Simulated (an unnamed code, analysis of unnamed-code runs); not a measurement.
# V_O (site 2) in Li2Si2O5 (Ccc2), charge +1, part 2 of 2

Aim: the structure, spin and electronic states of V_O (site 2) in Li2Si2O5 (Ccc2) with charge +1. The model is a cell of 144 host atoms with 1 O taken out.

unnamed code; plane-wave PAW DFT, PBEsol; relaxation and single points of a defect supercell at fixed charge in a uniform background.

So far: Starting point; Geometry, PBEsol.

### 3. Single point on the relaxed structure

Level of this step: plane-wave PAW DFT, PBEsol; single point of a charged defect supercell on the structure relaxed with PBEsol (unnamed code).

This run also reports how far each state near the gap is spread, and the spin density at the nuclei.

Input file qp1_M1.point/input.yaml:

```yaml
crystal:
  checkpoint: "../qp1_M1.relax_smeared.run"
  host: checkpoint
total_charge: 1
basis:
  ecutwfc: 420
  xc_grid: 2
hamiltonian:
  xc: pbesol
kpoints:
  mp_grid: { grid: [1, 1, 1] }
magnetization:
  spin_polarized: true
  initial_magnetization: 1
  spin_locking: { lock_magnetization: hard }
scf:
  occupations: { method: fermi_dirac, width: 0.01 }
  max_iter: 80
output:
  forces: true
  eigenvalues: true
  charged_corrections:
    epsilon: [2.52, 2.54, 2.57]
    static_epsilon: [5.05, 4.97, 5.61]
    defect_position: [0.452565, 0.362839, 0.465158]
  eigenstates: { localisation: true }
  populations: true
  efg: {}
  band_densities: [{ bands: [v1, v1] }, { bands: [c1, c1] }]
  write_density: true
  write_potential: true
  volumetric_format: npy
checkpoint:
  read: "../qp1_M1.relax_smeared.run"
  write: "../qp1_M1.point.run"
  compress: false
  write_wavefunctions: false
  write_every: 100000
```

Run with:

```
> dft run input.yaml --threads 4 --pin off --max-ram 7536MiB --backend cpu --events-out ev --progress --plain --runs-dir out
```

Numbers of over 12 decimals in the logs are rounded to 6 here.

Log:

```text
[...]
crystal.checkpoint: the structure is that of <dir>, a `relax` run, at its step 10: its result, under pbesol at a charge of 1 e; 143 atoms read, 0 with a starting moment; crystal.structure_sha256 for this input is
[...]
Crystal: 143 atoms, lattice volume = 1637.581 Å³
Basis set: ecut = 420 eV, 31987 PW (Γ), exchange–correlation on 160×200×144 points (8 copies of the dense FFT grid, shifted against one another)
Bands: 492, of which v1, the nominal top of the filled ones, is band 349 counted from 1 (348 counted from 0)
Symmetry: 1 space group operations
[...]
k-points: 1
[...]
Starting moments: Σ|m| = 1 μB on 143 of 143 sites; this step starts from the density that it was given
[...]
SCF iter   1: F=—  HF=-70871.655781 eV  |F-HF|=—  |Δ(HF+E_count)|=         —  Δρ=9.01e-7 (↑8.97e-7 ↓9.01e-7)  dr2=5.89e-8  dr2_m=4.04e-10  M=1.000 μB ∫|m|=1.045 μB  β_m=0.30  ethr=2.67e-11  ⟨swp⟩=4.0  Hψ=2314  notcnv=0
[...]
SCF iter   2: F=-70871.655782 eV  HF=-70871.655781 eV  |F-HF|=3.55e-8  |Δ(HF+E_count)|=   2.04e-8  Δρ=6.81e-7 (↑6.78e-7 ↓6.81e-7)  dr2=3.73e-8  dr2_m=2.49e-10  M=1.000 μB ∫|m|=1.045 μB  ethr=8.45e-12  ⟨swp⟩=6.5  Hψ=4292  notcnv=0
SCF 1 converged in 2 iterations: F = -70871.655782 eV  dr2 = 3.73e-8
[...]
SCF converged after 2 iterations
Magnetization: 1.0000 μB (349.0000 up, 348.0000 down)
Absolute magnetization: 1.0487 μB (∫|ρ↑−ρ↓|, with the PAW one-centre terms)
[...]
Per-site moments (μB) at R_I (Å): [(3.702834913206722e-5, 0.797084), (-8.514431462673063e-5, 0.790737), (-9.005011531341709e-7, 0.797842), [... 140 left out ...]
Free energy (F): -70871.655782 eV
[...]
Internal energy: -70871.655782 eV  (E = F + TS)
E sigma→0 (E₀):  -70871.655782 eV
Fermi energy:    3.428122 (↑ 5.277937, ↓ 3.304879) eV
[...]
--- Forces (eV/Å), atoms counted from 1 ---
  atom   1  Li     0.00059019    -0.00119239    -0.00000362
  atom   2  Li    -0.00054690     0.00132256     0.00120464
  [... 13 atoms left out ...]
  atom  16  Si    -0.00553464     0.00095364    -0.00488272
  [... 5 atoms left out ...]
  atom  22  O      0.00615942    -0.00438485     0.00587498
  [... 1 atom left out ...]
  atom  24  O      0.00427845    -0.00033975    -0.00336092
  [... 14 atoms left out ...]
  atom  39  Li     0.00053370     0.00463582     0.00414941
  [... 11 atoms left out ...]
  atom  51  Si    -0.00156688     0.00324622    -0.00204417
  [... 38 atoms left out ...]
  atom  90  O      0.00129568    -0.00215982    -0.00292377
  [... 11 atoms left out ...]
  atom 102  O     -0.00292114    -0.00033046    -0.00052808
  [... 15 atoms left out ...]
  atom 118  Si     0.00347018    -0.00068415     0.00751572
  [... 13 atoms left out ...]
  atom 132  O     -0.00829028    -0.00145989     0.00052429
  [... 5 atoms left out ...]
  atom 138  O     -0.00321992    -0.00333897    -0.00490314
  [... 5 atoms left out ...]
  max |Σ_I F_I| component: 3.58e-5 eV/Å
--- PAW observables at the nuclei: V_zz in 10²¹ V/m², potentials from the cell's mean, atoms counted from 1 ---
  [... 30 lines on atoms farther from the defect left out ...]
  atom  16  Si V_zz =    +6.256891   η = 0.6463   by run symmetry: allowed
            electrostatic potential = -1354.074303 V   contact ρ = 12755.274274 e/Å³   contact ρ_s (e/Å³): all electrons +1.660843, valence +1.672870
  [... 10 lines on atoms farther from the defect left out ...]
  atom  22  O  V_zz =    +9.772691   η = 0.3455   by run symmetry: allowed
[...]
atom  24  O  V_zz =    +5.831815   η = 0.7879   by run symmetry: allowed
[...]
atom  39  Li V_zz =    +0.340492   η = 0.1064   by run symmetry: allowed
[...]
atom  51  Si V_zz =    -4.145117   η = 0.5550   by run symmetry: allowed
[...]
atom  90  O  V_zz =    +5.401885   η = 0.6935   by run symmetry: allowed
[...]
atom 102  O  V_zz =    +8.622384   η = 0.6399   by run symmetry: allowed
[...]
atom 118  Si V_zz =    +6.904054   η = 0.6879   by run symmetry: allowed
[...]
atom 132  O  V_zz =    +9.589541   η = 0.2136   by run symmetry: allowed
[...]
atom 138  O  V_zz =    +8.241628   η = 0.8529   by run symmetry: allowed
[...]
F Makov-Payne    = n/a  (the rows are of the electrons' constant alone; dft place-levels tells what screens the charge)
[...]
--- Band table (eV) ---
[...]
--- Löwdin populations: 143 sites ---
  site symbol       q [e]    m [muB]
     0     Li      2.2168     0.0001
     1     Li      2.2193     0.0003
  [... 13 atoms left out ...]
    15     Si      2.5597     0.2604
  [... 5 atoms left out ...]
    21      O      6.7524     0.0486
  [... 1 atom left out ...]
    23      O      6.8827     0.0866
  [... 14 atoms left out ...]
    38     Li      2.2179     0.0113
  [... 11 atoms left out ...]
    50     Si      2.3260     0.0008
  [... 38 atoms left out ...]
    89      O      6.8866     0.1080
  [... 11 atoms left out ...]
   101      O      6.7848     0.0287
  [... 15 atoms left out ...]
   117     Si      2.5410     0.2385
  [... 13 atoms left out ...]
   131      O      6.7511     0.0477
  [... 5 atoms left out ...]
   137      O      6.7720     0.0328
  [... 5 atoms left out ...]
  spilling = 0.012502 (of n_electrons = 697.000000)
--- Band densities, each state counted as filled ---
  window                                       electrons  max residual (eV)  cut levels
  bands: [v1, v1]                    1.000000 + 1.000000             3.1e-5           0
  bands: [c1, c1]                    1.000000 + 1.000000             2.3e-5           0
```

Run time: 38 s. Hardware: 4 threads of Intel Xeon Platinum 8488C (Sapphire Rapids), shared host; peak memory 4 GiB.

From eigenstates.tsv, first k-point; energies on the run's zero. The participation number counts the atoms that a state is spread over, of 143; bands count from 0.

| spin | band | energy (eV) | occupation | participation | largest share on | share |
| --- | --- | --- | --- | --- | --- | --- |
| down | 342 | 2.497 | 1.00 | 29.4 | O55 | 0.08 |
| down | 343 | 2.542 | 1.00 | 29.9 | O52 | 0.08 |
| down | 344 | 2.550 | 1.00 | 29.9 | O143 | 0.10 |
| down | 345 | 2.595 | 1.00 | 25.0 | O127 | 0.10 |
| down | 346 | 2.597 | 1.00 | 24.5 | O23 | 0.12 |
| down | 347 | 2.642 | 1.00 | 24.5 | O127 | 0.10 |
| down | 348 | 3.968 | 0.00 | 6.5 | Si16 | 0.26 |
| down | 349 | 7.842 | 0.00 | 125.3 | O129 | 0.01 |
| down | 350 | 8.313 | 0.00 | 7.8 | Si118 | 0.24 |
| down | 351 | 8.571 | 0.00 | 109.5 | O22 | 0.02 |
| down | 352 | 8.942 | 0.00 | 27.3 | Li39 | 0.12 |
| up | 343 | 2.541 | 1.00 | 29.8 | O52 | 0.07 |
| up | 344 | 2.548 | 1.00 | 29.4 | O143 | 0.10 |
| up | 345 | 2.594 | 1.00 | 26.1 | O127 | 0.09 |
| up | 346 | 2.596 | 1.00 | 24.8 | O23 | 0.11 |
| up | 347 | 2.641 | 1.00 | 24.4 | O127 | 0.10 |
| up | 348 | 2.889 | 1.00 | 8.3 | Si16 | 0.21 |
| up | 349 | 7.667 | 0.00 | 6.2 | Si118 | 0.27 |
| up | 350 | 7.820 | 0.00 | 117.1 | Si118 | 0.03 |
| up | 351 | 8.542 | 0.00 | 98.5 | O22 | 0.03 |
| up | 352 | 8.643 | 0.00 | 14.8 | Li39 | 0.17 |
| up | 353 | 8.973 | 0.00 | 45.7 | Si118 | 0.07 |

Under PBEsol at the zone centre alone, the highest filled state is spin up, spread over 8 of 143 atoms, and the lowest empty one, 1.08 eV above it, is spin down, spread over 7 of 143 atoms.

Löwdin populations of the atoms near the centre, and their excess over far atoms of the same element, which can also hold differences between inequivalent host sites (the log counts sites from 0):

| atom | distance from the centre (Å) | electrons | excess |
| --- | --- | --- | --- |
| Si16 | 1.63 | 2.560 | 0.232 |
| Si118 | 1.71 | 2.541 | 0.213 |
| Li39 | 2.23 | 2.218 | -0.001 |
| O24 | 2.42 | 6.883 | 0.023 |
| O138 | 2.49 | 6.772 | -0.088 |
| O22 | 2.53 | 6.752 | -0.108 |
| O90 | 2.63 | 6.887 | 0.027 |
| O132 | 2.64 | 6.751 | -0.109 |

The largest moments in the atoms' spheres: O90 0.08, O24 0.06, O132 0.04, O22 0.04, Si16 0.03, O138 0.03 μB.

Isotropic hyperfine couplings from the contact spin densities (Fermi contact term with core polarisation, no dipolar part), the largest:

| atom | isotope | distance from the centre (Å) | contact spin density (e/Å³) | A (MHz) |
| --- | --- | --- | --- | --- |
| Si16 | 29Si | 1.63 | 1.66 | -218.7 |
| Si118 | 29Si | 1.71 | 1.41 | -185.5 |
| O132 | 17O | 2.64 | 0.526 | -47.2 |
| O102 | 17O | 2.71 | 0.512 | -46.0 |
| O22 | 17O | 2.53 | 0.311 | -27.9 |
| O138 | 17O | 2.49 | 0.202 | -18.1 |
| O90 | 17O | 2.63 | 0.198 | -17.7 |
| O24 | 17O | 2.42 | 0.181 | -16.3 |
| Si82 | 29Si | 4.35 | 0.0791 | -10.4 |
| Si116 | 29Si | 4.17 | 0.0702 | -9.2 |

Spin density in the bc plane at fractional x = 0.453, through the centre, with atoms of Li and Si and O within 0.45 Å of it.

Ten even steps from '0' (0.00 e/Å³) to '9' (0.18 e/Å³), each cell a mean:
```
00000000000000000000000000000000000000000
00000000000000000000000000000000000000000
00000000000000000000000000000000000000000
00000000000000000000000000000000000000000
00000000000000000000000000000000000000000
00000000000000000000000000000000000000000
00000000000000000000000000000000000000000
00000000000000000000000000000000000000000
00000000000000000000000000000000000000000
00000000000000000000000000000000000000000
00000000000001111000000000000000000000000
00000000000012332100000000000000000000000
00000000000024543100000000000000000000000
00000000000025763100000000000000000000000
00000000000026984100000000000000000000000
00000000000013552000000000000000000000000
00000000000000000000000000000000000000000
00000000000000000000000000000000000000000
00000000000000000000000000000000000000000
00000000000000000000000000000000000000000
00000000000000000000000000000000000000000
00000000000000000000000000000000000000000
00000000000000000000000000000000000000000
00000000000000000000000000000000000000000
```
Columns run along b (14.7 Å), rows up along c (9.6 Å). Atoms in or near the plane, at fractional coordinates: Li at (0.06, 0.05), Li at (0.94, 0.30), Si at (0.65, 0.05), Si at (0.35, 0.30), O at (0.07, 0.25), O at (0.93, 0.50), O at (0.64, 0.22), Li at (0.05, 0.55), Li at (0.94, 0.80), Si at (0.65, 0.55), Si at (0.35, 0.79), O at (0.07, 0.75), O at (0.93, 0.00), O at (0.36, 0.96) and more.

Electrostatic potential energy in the bc plane at fractional x = 0.453, through the centre, with atoms of Li and Si and O within 0.45 Å of it. With pseudopotentials it is smooth inside the atoms' cores, unlike the true potential.

Ten even steps from '0' (-37 eV) to '9' (9 eV), each cell a mean:
```
98889999999994002899999986557899999994369
99999999999995003899999998888999999999899
99999999999987557999999999999999999999999
99999999999873126899999999999999999997668
99768999999850004799999998899999999986347
97326999999862005899999983148999999997558
98437999999986557999999960017999999999889
99999999999998888999999972028999999999999
99899999999999999999999986567899999999999
86568999999999999999999973014799999999999
85358999999999999999999861002789999997689
86568999999999999999999972004799999983259
99889999999999999999999987557899999995369
99999999999998889999999998889999999999899
99999999999986567899999999999999999999999
99999999999851005899999999999999999997668
99768999998740003799999998899999999986347
97226999998850004899999983148999999997558
98437999999975457899999960017999999999889
99989999999998888999999971028999999999999
99999999999999999999999986567999999999999
97678999999999999999999873015899999999999
85358999999999889999999861002799999997689
86568999999997326999999972004799999983259
```
Columns run along b (14.7 Å; values clipped at the 3rd and 97th percentile), rows up along c (9.6 Å). Atoms in or near the plane, at fractional coordinates: Li at (0.06, 0.05), Li at (0.94, 0.30), Si at (0.65, 0.05), Si at (0.35, 0.30), O at (0.07, 0.25), O at (0.93, 0.50), O at (0.64, 0.22), Li at (0.05, 0.55), Li at (0.94, 0.80), Si at (0.65, 0.55), Si at (0.35, 0.79), O at (0.07, 0.75), O at (0.93, 0.00), O at (0.36, 0.96) and more.

Valence density in the bc plane at fractional x = 0.453, through the centre, with atoms of Li and Si and O within 0.45 Å of it. It is the smooth field of the valence electrons, not physical close to the nuclei.

Ten steps, logarithmic in the rise over the least value, from '0' (0.0 e/Å³) to '9' (7.0 e/Å³), each cell a mean:
```
21110000000147998520001233433333211257764
10000000000136897420000122322111100134542
11111100001135665310000011211000000012221
12333211112233443210000012221000000002541
24665321233333233210000134542100000004773
36886421234433443211001257874200000003552
35776311123333443210001369986200000001111
13454210011122333210001258975210000000001
11222100000011222100000235654211000011111
13531000000001111000000123433322111123332
26861000000001111000001223223343211246653
24541000000001111000001233433444321357874
21110000000011221100001233433333211257764
10000000000112222100000123322111100134542
11111100112223332110000011211000000012221
12333211234433333211000012221000000002441
24665322345543223321000134542100000004873
36886421245443333321001257874200000003652
35776311123333333211001369985200000001111
23454210011112332110001358975200000000001
11222100000011111100000245654210000011111
13431000000001221100001133433222111123332
26861000000013443200001233223333211246653
24641000000135786410001233333444311357874
```
Columns run along b (14.7 Å), rows up along c (9.6 Å). Atoms in or near the plane, at fractional coordinates: Li at (0.06, 0.05), Li at (0.94, 0.30), Si at (0.65, 0.05), Si at (0.35, 0.30), O at (0.07, 0.25), O at (0.93, 0.50), O at (0.64, 0.22), Li at (0.05, 0.55), Li at (0.94, 0.80), Si at (0.65, 0.55), Si at (0.35, 0.79), O at (0.07, 0.75), O at (0.93, 0.00), O at (0.36, 0.96) and more.

From the caveats of place-levels on the PBEsol run of this state at the zone centre alone, each cut to its opening words:

- charge +1 (1 μB): its only k-point is the zone centre, where a defect's energies can be off by tenths of an eV or more
- charge +1 (1 μB): flagged: stability check not made

### 4. Results

| Item | Value |
| --- | --- |
| charge | +1 |
| total moment | 1.00 μB, locked in the input |
| energy gained in the first finished relaxation of this state as set up | 12.07 eV, from the randomly displaced start |
| largest displacement from the ideal sites | 0.28 Å |
| atoms nearest to the centre | Si 1.63, Si 1.71, Li 2.23, O 2.42, O 2.49, O 2.53 Å |
| correction by place-levels, image charge and alignment (PBEsol) | 0.22 eV |
| highest filled state at the first k-point | spin up, spread over 8 of 143 atoms |
| lowest empty state at the first k-point | 1.08 eV above it, spin down, spread over 7 of 143 atoms |
| largest contact hyperfine coupling | -219 MHz (29Si, Si16) |

At charge +1 the cell relaxes by 12.07 eV from its start (a figure that depends in part on that start) in its first finished relaxation; after the last one (PBEsol) atoms stand up to 0.28 Å from the ideal sites; at the first k-point the highest filled state is spread over 8 of 143 atoms and the lowest empty one lies 1.08 eV above it. place-levels (PBEsol) holds charge +1 at 1 μB, and puts (+1/0) at 0.45 eV above the valence top, with a gap of 5.21 eV. The energy fell by 12.072 eV from the randomly displaced start; against the sites as typed, O24 ends farthest off, by 0.28 Å, once the mean shift is taken out. Against a neutral run at the same places, place-levels reads the difference in charge as narrow (1.21 Å where it is widest against the cell, wide from 1.66 Å); the carrier so read can be that of either run. What this leaves open: sampling at the zone centre alone can move energies of charged and open-shell states by tenths of an eV or more in cells of this size; PBEsol makes the gap too small and tends to spread out bound carriers.

[Logs are printed without paths, hosts, clocks, repeated set-up lines and the standing remarks that a program may print on its own settings, such as how far it seeks lower states.]

[Hosts, paths, dates, database ids (printed as entryN), source tags and the programs' standing remarks are cut or masked in the printed files.]

[A defect's name tells the site on which it was built; relaxed atoms can leave that site.]

[For some hosts the program warned that the k-mesh of the response run may be too coarse for force constants and the static dielectric constant; such warnings are not shown here.]
